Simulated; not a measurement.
## The substitutional impurity Fe_B in BN (F-43m) at charge 0

Wanted: the geometry of Fe_B at charge 0 in BN (F-43m), and the states that it brings. We take a cell of 64 host atoms with 1 B taken out and 1 Fe put in.

Program: an electronic-structure code. Level of theory: plane-wave PAW DFT, PBE; relaxation and single points of a defect supercell. Results are calculated unless marked as measured.

### Step 1. Set-up

The cell holds 64 atoms: 31 B, 32 N and 1 Fe. Cell: a = 7.249 Å, b = 7.249 Å, c = 7.249 Å, α = 90.0°, β = 90.0°, γ = 90.0°. It derives from BN (space group F-43m). Nearest the centre at fractional (0.500, 0.500, 0.500): Fe57 at 0.00 Å, N8 at 1.57 Å, N46 at 1.57 Å, N31 at 1.57 Å, N53 at 1.57 Å, B42 at 2.56 Å, B28 at 2.56 Å, B27 at 2.56 Å.

As a file:

```xyz
64
Lattice="7.2493 0.0000 0.0000 0.0000 0.0000 -7.2493 0.0000 7.2493 0.0000" Properties=species:S:1:pos:R:3 pbc="T T T"
B     0.0000    0.0000    0.0000
B     0.0000    1.8123   -1.8123
B     1.8123    1.8123    0.0000
B     1.8123    0.0000   -1.8123
N     0.9062    2.7185   -0.9062
N     0.9062    0.9062   -2.7185
N     2.7185    0.9062   -0.9062
N     2.7185    2.7185   -2.7185
B     0.0000    3.6247    0.0000
B     0.0000    5.4370   -1.8123
B     1.8123    5.4370    0.0000
B     1.8123    3.6247   -1.8123
N     0.9062    6.3432   -0.9062
N     0.9062    4.5308   -2.7185
N     2.7185    4.5308   -0.9062
N     2.7185    6.3432   -2.7185
B     0.0000    0.0000   -3.6247
B     0.0000    1.8123   -5.4370
B     1.8123    1.8123   -3.6247
B     1.8123    0.0000   -5.4370
N     0.9062    2.7185   -4.5308
N     0.9062    0.9062   -6.3432
N     2.7185    0.9062   -4.5308
N     2.7185    2.7185   -6.3432
B     0.0000    3.6247   -3.6247
B     0.0000    5.4370   -5.4370
B     1.8123    5.4370   -3.6247
B     1.8123    3.6247   -5.4370
N     0.9062    6.3432   -4.5308
N     0.9062    4.5308   -6.3432
N     2.7185    4.5308   -4.5308
N     2.7185    6.3432   -6.3432
B     3.6247    0.0000    0.0000
B     3.6247    1.8123   -1.8123
B     5.4370    1.8123    0.0000
B     5.4370    0.0000   -1.8123
N     4.5308    2.7185   -0.9062
N     4.5308    0.9062   -2.7185
N     6.3432    0.9062   -0.9062
N     6.3432    2.7185   -2.7185
B     3.6247    3.6247    0.0000
B     3.6247    5.4370   -1.8123
B     5.4370    5.4370    0.0000
B     5.4370    3.6247   -1.8123
N     4.5308    6.3432   -0.9062
N     4.5308    4.5308   -2.7185
N     6.3432    4.5308   -0.9062
N     6.3432    6.3432   -2.7185
B     3.6247    0.0000   -3.6247
B     3.6247    1.8123   -5.4370
B     5.4370    1.8123   -3.6247
B     5.4370    0.0000   -5.4370
N     4.5308    2.7185   -4.5308
N     4.5308    0.9062   -6.3432
N     6.3432    0.9062   -4.5308
N     6.3432    2.7185   -6.3432
Fe    3.6247    3.6247   -3.6247
B     3.6247    5.4370   -5.4370
B     5.4370    5.4370   -3.6247
B     5.4370    3.6247   -5.4370
N     4.5308    6.3432   -4.5308
N     4.5308    4.5308   -6.3432
N     6.3432    4.5308   -4.5308
N     6.3432    6.3432   -6.3432
```

Screening for the image-charge correction: ε∞ = 4.61, ε0 = 6.97, from a response run on this crystal (DFPT, PBE) at that run's own cell.

The cell's shortest repeat is 7.2 Å.

The total moment is held at 5 μB.

### Step 2. Relaxation, PBE

Random displacements of about 0.05 Å break the site symmetry at the start, so that the relaxation can reach a distorted minimum if there is one. Forces are taken at the zone centre alone. The moment is locked at 5 μB to get this spin state; other moments, where tried, are runs of their own.

File q0_M5.relax_smeared/input.yaml:

```yaml
crystal:
  lattice:
    - [7.24934979, 0.0, 0.0]
    - [0.0, 0.0, -7.24934979]
    - [0.0, 7.24934979, 0.0]
  atoms:
    - { symbol: B, position: [0.0, 0.0, 0.0] }
    - { symbol: B, position: [0.0, 0.25, 0.25] }
    - { symbol: B, position: [0.25, 0.0, 0.25] }
    - { symbol: B, position: [0.25, 0.25, 0.0] }
    - { symbol: "N", position: [0.125, 0.125, 0.375] }
    - { symbol: "N", position: [0.125, 0.375, 0.125] }
    - { symbol: "N", position: [0.375, 0.125, 0.125] }
    - { symbol: "N", position: [0.375, 0.375, 0.375] }
    - { symbol: B, position: [0.0, 0.0, 0.5] }
    - { symbol: B, position: [0.0, 0.25, 0.75] }
    - { symbol: B, position: [0.25, 0.0, 0.75] }
    - { symbol: B, position: [0.25, 0.25, 0.5] }
    - { symbol: "N", position: [0.125, 0.125, 0.875] }
    - { symbol: "N", position: [0.125, 0.375, 0.625] }
    - { symbol: "N", position: [0.375, 0.125, 0.625] }
    - { symbol: "N", position: [0.375, 0.375, 0.875] }
    - { symbol: B, position: [0.0, 0.5, 0.0] }
    - { symbol: B, position: [0.0, 0.75, 0.25] }
    - { symbol: B, position: [0.25, 0.5, 0.25] }
    - { symbol: B, position: [0.25, 0.75, 0.0] }
    - { symbol: "N", position: [0.125, 0.625, 0.375] }
    - { symbol: "N", position: [0.125, 0.875, 0.125] }
    - { symbol: "N", position: [0.375, 0.625, 0.125] }
    - { symbol: "N", position: [0.375, 0.875, 0.375] }
    - { symbol: B, position: [0.0, 0.5, 0.5] }
    - { symbol: B, position: [0.0, 0.75, 0.75] }
    - { symbol: B, position: [0.25, 0.5, 0.75] }
    - { symbol: B, position: [0.25, 0.75, 0.5] }
    - { symbol: "N", position: [0.125, 0.625, 0.875] }
    - { symbol: "N", position: [0.125, 0.875, 0.625] }
    - { symbol: "N", position: [0.375, 0.625, 0.625] }
    - { symbol: "N", position: [0.375, 0.875, 0.875] }
    - { symbol: B, position: [0.5, 0.0, 0.0] }
    - { symbol: B, position: [0.5, 0.25, 0.25] }
    - { symbol: B, position: [0.75, 0.0, 0.25] }
    - { symbol: B, position: [0.75, 0.25, 0.0] }
    - { symbol: "N", position: [0.625, 0.125, 0.375] }
    - { symbol: "N", position: [0.625, 0.375, 0.125] }
    - { symbol: "N", position: [0.875, 0.125, 0.125] }
    - { symbol: "N", position: [0.875, 0.375, 0.375] }
    - { symbol: B, position: [0.5, 0.0, 0.5] }
    - { symbol: B, position: [0.5, 0.25, 0.75] }
    - { symbol: B, position: [0.75, 0.0, 0.75] }
    - { symbol: B, position: [0.75, 0.25, 0.5] }
    - { symbol: "N", position: [0.625, 0.125, 0.875] }
    - { symbol: "N", position: [0.625, 0.375, 0.625] }
    - { symbol: "N", position: [0.875, 0.125, 0.625] }
    - { symbol: "N", position: [0.875, 0.375, 0.875] }
    - { symbol: B, position: [0.5, 0.5, 0.0] }
    - { symbol: B, position: [0.5, 0.75, 0.25] }
    - { symbol: B, position: [0.75, 0.5, 0.25] }
    - { symbol: B, position: [0.75, 0.75, 0.0] }
    - { symbol: "N", position: [0.625, 0.625, 0.375] }
    - { symbol: "N", position: [0.625, 0.875, 0.125] }
    - { symbol: "N", position: [0.875, 0.625, 0.125] }
    - { symbol: "N", position: [0.875, 0.875, 0.375] }
    - { symbol: Fe, position: [0.5, 0.5, 0.5], spin: 5.0 }
    - { symbol: B, position: [0.5, 0.75, 0.75] }
    - { symbol: B, position: [0.75, 0.5, 0.75] }
    - { symbol: B, position: [0.75, 0.75, 0.5] }
    - { symbol: "N", position: [0.625, 0.625, 0.875] }
    - { symbol: "N", position: [0.625, 0.875, 0.625] }
    - { symbol: "N", position: [0.875, 0.625, 0.625] }
    - { symbol: "N", position: [0.875, 0.875, 0.875] }
  host:
    repeats: [2, 2, 2]
    atoms:
      - { symbol: B, position: [0.0, 0.0, 0.0] }
      - { symbol: B, position: [0.0, 0.5, 0.5] }
      # ... 6 more atoms of the perfect host
basis:
  ecutwfc: 420
  xc_grid: 2
hamiltonian:
  xc: pbe
kpoints:
  mp_grid: { grid: [1, 1, 1] }
magnetization:
  spin_polarized: true
  initial_magnetization: 5
  spin_locking: { lock_magnetization: hard }
scf:
  occupations: { method: fermi_dirac, width: 0.01 }
  max_iter: 80
output:
  forces: true
  charged_corrections:
    epsilon: 4.61
    static_epsilon: 6.97
    defect_position: [0.5, 0.5, 0.5]
relax:
  f_tol: 0.01
  max_steps: 80
  random_displacement: { amplitude: 0.05, seed: 8341 }
checkpoint:
  write: "../q0_M5.relax_smeared.run"
  compress: false
  write_wavefunctions: true
  write_every: 100000
```

On the command line:

```bash
dft run input.yaml --threads 4 --pin off --max-ram 9420MiB --backend cpu --events-out ev --progress --plain --runs-dir out
```

Numbers of over 12 decimals in the logs are rounded to 6 here.

What it wrote:

```text
[... repeated set-up lines and file paths are left out, and long positions are rounded to six places ...]
Warning: where an SCF of this run starts from atoms to list the orders of its open shells, Fe (site 56, from 0) starts with 4.00 μB on its 3d shell, in the place of the 5.00 μB that the deck gives it: its open shells can hold no more by Hund's first rule. [...]
Engine: dft, aarch64-unknown-linux-gnu
Pseudopotentials: kind: paw
Pseudopotential: B, paw, valence charge 3, recommended cutoff 420 eV (normal), B.paw
Pseudopotential: N, paw, valence charge 5, recommended cutoff 420 eV (normal), N.paw
Pseudopotential: Fe, paw, valence charge 16, recommended cutoff 420 eV (normal), Fe.paw
Functional definition: PBE
  parameter kappa = 0.804
  parameter beta = 0.066725
  exchange = pbe_x(kappa = kappa, mu = beta*pi^2/3)
  correlation = pbe_c(beta = beta)
Crystal: 64 atoms, lattice volume = 380.976 Å³
Basis set: ecut = 420 eV, 7441 PW (Γ), exchange–correlation on 100×100×100 points (8 copies of the dense FFT grid, shifted against one another)
Bands: 201, of which v1, the nominal top of the filled ones, is band 135 counted from 1 (134 counted from 0)
Symmetry: 1 space group operations
k-points: 1
Non-local potential: B, projectors of the file, l = 0: 2, l = 1: 2, l = 2: 1
Non-local potential: N, projectors of the file, l = 0: 2, l = 1: 2, l = 2: 1
Non-local potential: Fe, projectors of the file, l = 0: 3, l = 1: 2, l = 2: 3, l = 3: 1
PAW form: soft (Blöchl's): semilocal exchange-correlation on the pseudo side does not see the compensation charge
PAW one-centre angular grid: B, 110 points (default); XC on 64 Gauss nodes
PAW one-centre angular grid: N, 110 points (default); XC on 64 Gauss nodes
PAW one-centre angular grid: Fe, 590 points (default); XC on 64 Gauss nodes
Initial density: superposition of atomic densities (chi_scale 0.1, normalization cell, long waves kept (reshape's long-wave potential 0.33 eV rms))
Starting moments: Σ|m| = 5 μB on 1 of 64 sites
Initial wavefunctions: pseudopotential atomic-orbital guess
Functional: x = pbe(κ = 0.804, μ = 0.219515), c = pbe(β = 0.066725)
SCF iter   1: F=—  HF=-21680.021794 eV  |F-HF|=—  |Δ(HF+E_count)|=         —  Δρ=8.04e-2 (↑8.04e-2 ↓7.41e-2)  dr2=7.94e1  dr2_m=3.89e-1  M=5.000 μB ∫|m|=5.006 μB  β_m=0.30  ethr=3.10e-3  ⟨swp⟩=6.0  Hψ=1525  notcnv=0  defer=93
preconditioner: auto → Resta (q_TF=auto, 2.575 Å⁻¹)  ε∞=4.0  [insulator: Δε(μ)=1.575 eV  Ē_g=17.696 eV  σ=0.010 eV  W_gap=1.00  n_scr=92 (ndim 8)  ℏωp=30.7 eV  f_vac=0.000  D(μ)=0.00/eV (n_scr^D=0)  ε∞_Penn≈4.0]
spin=Collinear: Resta preconditioning applied to the charge; magnetization (m = ρ↑ − ρ↓) channel mixes plain (no charge-response kernel on spin).
SCF iter   2: F=—  HF=-21665.378476 eV  |F-HF|=—  |Δ(HF+E_count)|=    1.46e1  Δρ=4.79e-2 (↑4.79e-2 ↓4.62e-2)  dr2=2.86e1  dr2_m=1.10e-1  M=5.000 μB ∫|m|=5.007 μB  β_m=0.50  ethr=3.10e-3  ⟨swp⟩=2.5  Hψ=748  notcnv=0  defer=119
SCF iter   3: F=—  HF=-21659.899124 eV  |F-HF|=—  |Δ(HF+E_count)|=    5.48e0  Δρ=1.70e-2 (↑1.55e-2 ↓1.70e-2)  dr2=2.31e0  dr2_m=1.61e-1  M=5.000 μB ∫|m|=5.014 μB  β_m=0.71  ethr=3.10e-3  ⟨swp⟩=3.0  Hψ=750  notcnv=0  defer=116
SCF iter   4: F=—  HF=-21660.051877 eV  |F-HF|=—  |Δ(HF+E_count)|=   1.53e-1  Δρ=8.29e-3 (↑8.29e-3 ↓2.51e-3)  dr2=2.19e-1  dr2_m=4.03e-2  M=5.000 μB ∫|m|=5.020 μB  β_m=0.71  ethr=8.59e-4  ⟨swp⟩=3.0  Hψ=727  notcnv=0  defer=116
SCF iter   5: F=—  HF=-21660.050661 eV  |F-HF|=—  |Δ(HF+E_count)|=         —  Δρ=3.36e-3 (↑2.10e-3 ↓3.36e-3)  dr2=1.02e-1  dr2_m=2.05e-3  M=5.000 μB ∫|m|=5.021 μB  β_m=0.71  ethr=8.13e-5  ⟨swp⟩=3.0  Hψ=761  notcnv=0  defer=116
Mixer restart at iter 5: flushing history
SCF iter   6: F=—  HF=-21660.071085 eV  |F-HF|=—  |Δ(HF+E_count)|=   2.04e-2  Δρ=5.61e-3 (↑5.61e-3 ↓2.29e-3)  dr2=1.77e-1  dr2_m=1.04e-2  M=5.000 μB ∫|m|=5.020 μB  β_m=0.41  ethr=3.80e-5  ⟨swp⟩=3.5  Hψ=719  notcnv=0  defer=116
SCF iter   7: F=—  HF=-21660.042525 eV  |F-HF|=—  |Δ(HF+E_count)|=   2.86e-2  Δρ=1.76e-3 (↑1.76e-3 ↓4.61e-4)  dr2=1.04e-2  dr2_m=1.98e-3  M=5.000 μB ∫|m|=5.021 μB  β_m=0.76  ethr=3.80e-5  ⟨swp⟩=2.5  Hψ=727  notcnv=0  defer=116
SCF iter   8: F=—  HF=-21660.044494 eV  |F-HF|=—  |Δ(HF+E_count)|=   1.97e-3  Δρ=1.59e-4 (↑1.59e-4 ↓1.14e-4)  dr2=1.09e-4  dr2_m=3.68e-5  M=5.000 μB ∫|m|=5.022 μB  β_m=0.77  ethr=3.87e-6  ⟨swp⟩=2.5  Hψ=690  notcnv=0  defer=116
SCF iter   9: F=—  HF=-21660.044534 eV  |F-HF|=—  |Δ(HF+E_count)|=   3.99e-5  Δρ=3.75e-5 (↑3.75e-5 ↓3.67e-5)  dr2=1.48e-5  dr2_m=2.87e-7  M=5.000 μB ∫|m|=5.022 μB  β_m=0.77  ethr=4.06e-8  ⟨swp⟩=2.0  Hψ=642  notcnv=0  defer=116
SCF iter  10: F=—  HF=-21660.044545 eV  |F-HF|=—  |Δ(HF+E_count)|=   1.08e-5  Δρ=2.29e-5 (↑2.29e-5 ↓1.51e-5)  dr2=4.83e-6  dr2_m=9.28e-8  M=5.000 μB ∫|m|=5.022 μB  β_m=0.88  ethr=5.49e-9  ⟨swp⟩=2.0  Hψ=571  notcnv=0  defer=116
SCF iter  11: F=—  HF=-21660.044545 eV  |F-HF|=—  |Δ(HF+E_count)|=   8.14e-7  Δρ=5.63e-6 (↑5.63e-6 ↓3.45e-6)  dr2=2.53e-7  dr2_m=7.26e-9  M=5.000 μB ∫|m|=5.022 μB  β_m=0.83  ethr=1.79e-9  ⟨swp⟩=2.5  Hψ=573  notcnv=0  defer=116
SCF iter  12: F=-21660.044545 eV  HF=-21660.044545 eV  |F-HF|=5.61e-8  |Δ(HF+E_count)|=   2.33e-8  Δρ=3.45e-6 (↑1.04e-6 ↓3.45e-6)  dr2=6.68e-8  dr2_m=5.81e-9  M=5.000 μB ∫|m|=5.022 μB  ethr=9.39e-11  ⟨swp⟩=1.0  Hψ=1081  notcnv=0
SCF 1 converged in 12 iterations: F = -21660.044545 eV  dr2 = 6.68e-8
  greatest PAW one-centre occupation: 1.005 electrons in one spin orbital (limit 2), on the Fe atom at site 56 (counted from 0), in its partial waves of l = 1
relax step   1: F+E_penalty+E_count = -21660.04454540 eV  Δ(F+E_penalty+E_count) = +0.000e0 eV  max|allowed force component| = 9.297e0 eV/Å  Δτ_max = 0.0000 Å  (12 SCF iters, dr2 threshold 2.50e-6 eV, accepted)
[... the SCF cycles and remarks between the steps are left out from here to the last step ...]
relax step   2: F+E_penalty+E_count = -21665.97414307 eV  Δ(F+E_penalty+E_count) = -5.930e0 eV  max|allowed force component| = 4.264e0 eV/Å  Δτ_max = 0.1214 Å  (8 SCF iters, dr2 threshold 1.00e-4 eV, accepted)
relax step   3: F+E_penalty+E_count = -21667.77200987 eV  Δ(F+E_penalty+E_count) = -1.798e0 eV  max|allowed force component| = 7.023e-2 eV/Å  Δτ_max = 0.1320 Å  (8 SCF iters, dr2 threshold 1.00e-4 eV, accepted)
relax step   4: F+E_penalty+E_count = -21667.77468600 eV  Δ(F+E_penalty+E_count) = -2.676e-3 eV  max|allowed force component| = 4.257e-3 eV/Å  Δτ_max = 0.0041 Å  (7 SCF iters, dr2 threshold 3.08e-7 eV, accepted)
iter 1 solved again at ethr=8.44e-12 eV; its pass at ethr=3.10e-3 eV (dr2=2.27e-8 eV) is discarded
SCF iter   1: F=—  HF=-21667.774686 eV  |F-HF|=—  |Δ(HF+E_count)|=         —  Δρ=1.67e-6 (↑1.67e-6 ↓1.40e-6)  dr2=2.27e-8  dr2_m=1.60e-10  M=5.000 μB ∫|m|=5.048 μB  β_m=0.65  ethr=8.44e-12  ⟨swp⟩=1.5  Hψ=1123  notcnv=0  defer=119
SCF iter   2: F=-21667.774686 eV  HF=-21667.774686 eV  |F-HF|=5.17e-9  |Δ(HF+E_count)|=   6.77e-9  Δρ=1.27e-6 (↑4.92e-7 ↓1.27e-6)  dr2=6.62e-9  dr2_m=2.27e-9  M=5.000 μB ∫|m|=5.048 μB  ethr=8.43e-12  ⟨swp⟩=1.0  Hψ=1081  notcnv=0
SCF 5 converged in 2 iterations: F = -21667.774686 eV  dr2 = 6.62e-9
relax step   5: F+E_penalty+E_count = -21667.77468615 eV  Δ(F+E_penalty+E_count) = -1.541e-7 eV  max|allowed force component| = 4.239e-3 eV/Å  Δτ_max = 0.0000 Å  (2 SCF iters, accepted)
NSCF: frozen V_eff on 1 k-points
the band table was solved once a step of the walk had ended and its energy, with any forces and stress, was formed, with the checks that follow a solve (2126 applications of the Hamiltonian). They found nothing against the state; [...]
SCF converged after 2 iterations
Magnetization: 5.0000 μB (137.0000 up, 132.0000 down)
Absolute magnetization: 5.0501 μB (∫|ρ↑−ρ↓|, with the PAW one-centre terms)
Spin contamination: 0.0132 ħ² per cell (⟨S²⟩ above its minimum at these occupations)
Per-site moments (μB) at R_I (Å): [(0.000146919, 0.647201), (-0.000229348, 0.643953), (-0.000229248, 0.643957), [... 61 left out ...]
Free energy (F): -21667.774686 eV
Harris-Foulkes:  -21667.774686 eV  (|F-HF|=5.17e-9)
Internal energy: -21667.774686 eV  (E = F + TS)
E sigma→0 (E₀):  -21667.774686 eV
Fermi energy:    12.897782 (↑ 14.402368, ↓ 12.256908) eV
--- Per-component energies (eV) ---
  E_band       = 590.907833
  E_kinetic    = 6260.611321
  E_local      = -8816.273518  (includes V_loc(G=0)·N_el)
  E_nonlocal   = 2025.148731
  E_hartree    = 2987.460003
  E_xc         = -3078.358122
  E_vxc        = -3836.100435  (∫ρ·V_xc dr)
  E_paw        = -7897.697970  (= ΣΔE_a)
  E_vpaw       = -1017.397265  (= ΣTr[D̂ρ^β])
  E_aug_tail   = 0.003856  (compensation charges beyond the density's cutoff)
  E_ewald      = -13148.668987
  E_smearing   = -0.000000  (= −TS)
  E_closure    = 0.000000  (closes the sum)
  Σ components = -21667.774686   (vs F -21667.774686, Δ=0.00e0)
--- Forces (eV/Å), atoms counted from 1 ---
  atom   1  B      0.00003822    -0.00013114    -0.00017092
  atom   2  B      0.00164069    -0.00051198    -0.00032701
  [... 5 atoms left out ...]
  atom   8  N     -0.00023836     0.00067510     0.00046354
  [... 3 atoms left out ...]
  atom  12  B     -0.00423888    -0.00114192     0.00398018
  [... 6 atoms left out ...]
  atom  19  B     -0.00364467    -0.00347052     0.00118685
  [... 7 atoms left out ...]
  atom  27  B     -0.00411888     0.00405984    -0.00068205
  [... 3 atoms left out ...]
  atom  31  N     -0.00081714     0.00011888     0.00042154
  [... 10 atoms left out ...]
  atom  42  B      0.00110120     0.00350033     0.00410004
  [... 1 atom left out ...]
  atom  44  B      0.00340952     0.00130426     0.00373154
  [... 1 atom left out ...]
  atom  46  N     -0.00028333     0.00037727     0.00079857
  [... 6 atoms left out ...]
  atom  53  N      0.00067318    -0.00128152    -0.00157381
  [... 3 atoms left out ...]
  atom  57  Fe     0.00073505    -0.00043320    -0.00055460
  [... 7 atoms left out ...]
  max |Σ_I F_I| component: 1.95e-6 eV/Å
--- Band table (eV) ---
  k-point 0 ↑: bands = ["-77.4168", "-43.4912", "-43.4910", "-43.4910", [... 193 left out ...] "23.9489", "23.9489", "23.9803", "23.9804"]
  k-point 0 ↓: bands = ["-73.4147", "-39.5953", "-39.5952", "-39.5952", [... 193 left out ...] "23.9986", "23.9986", "24.0716", "24.0717"]
--- Relaxed structure (5 steps of the walk, 5 accepted, 0 SCFs on fresh bases) ---
  F+E_penalty+E_count = -21667.77468615 eV   max|allowed force component| = 4.239e-3 eV/Å
  atoms:
    - { symbol: B, position: [0.000638, 0.000240, 0.001141] }
    - { symbol: B, position: [-0.000176, 0.249616, 0.250519] }
    [... 5 atoms left out ...]
    - { symbol: N, position: [0.356169, 0.355772, 0.356663] }
    [... 3 atoms left out ...]
    - { symbol: B, position: [0.246377, 0.245979, 0.499118] }
    [... 6 atoms left out ...]
    - { symbol: B, position: [0.246374, 0.498222, 0.246873] }
    [... 7 atoms left out ...]
    - { symbol: B, position: [0.246377, 0.502266, 0.755404] }
    [... 3 atoms left out ...]
    - { symbol: N, position: [0.356173, 0.644715, 0.645611] }
    [... 10 atoms left out ...]
    - { symbol: B, position: [0.502661, 0.245980, 0.755405] }
    [... 1 atom left out ...]
    - { symbol: B, position: [0.754904, 0.245978, 0.503159] }
    [... 1 atom left out ...]
    - { symbol: N, position: [0.645110, 0.355776, 0.645607] }
    [... 6 atoms left out ...]
    - { symbol: N, position: [0.645100, 0.644696, 0.356684] }
    [... 3 atoms left out ...]
    - { symbol: Fe, position: [0.500624, 0.500231, 0.501148] }
    [... 7 atoms left out ...]
```

Wall time 49 s (4 threads of Arm Neoverse N1, shared host); peak memory 0.8 GiB.

Relaxation path:

```tsv
step	energy less that of the first step (eV)	largest force component (eV/Å)
1	0.0000	9.2969
2	-5.9296	4.2639
3	-7.7275	0.0702
4	-7.7301	0.0043
5	-7.7301	0.0042
```

The atoms that moved most (Å, from the sites as typed, ahead of the random displacement, the mean shift of all atoms taken out):

```tsv
atom	dx	dy	dz	length
N8	-0.141	-0.141	0.141	0.244
N31	-0.141	0.141	-0.141	0.244
N46	0.141	0.141	0.141	0.244
N53	0.141	-0.141	-0.141	0.244
B34	-0.015	-0.031	0.031	0.046
B58	-0.015	0.031	-0.031	0.046
B19	-0.031	-0.031	0.015	0.046
B60	0.031	-0.015	-0.031	0.046
```

The largest force component ends at 0.0042 eV/Å, within the tolerance of 0.01 eV/Å. The energy fell by 7.73 eV, counted from the randomly displaced start.

Neighbours of Fe57 at the end:

```tsv
atom	distance (Å)
N8	1.814
N31	1.814
N46	1.814
N53	1.814
B12	2.607
B27	2.607
B42	2.607
B28	2.607
B19	2.607
B34	2.607
B44	2.607
B59	2.607
B58	2.607
B50	2.607
B51	2.607
B60	2.607
```

(Part 1 of 2 ends here.)

[Logs are printed without paths, hosts, clocks, repeated set-up lines and the standing remarks that a program may print on its own settings, such as how far it seeks lower states.]

[Hosts, paths, dates, database ids (printed as entryN), source tags and the programs' standing remarks are cut or masked in the printed files.]

[A defect's name tells the site on which it was built; relaxed atoms can leave that site.]

[For some hosts the program warned that the k-mesh of the response run may be too coarse for force constants and the static dielectric constant; such warnings are not shown here.]
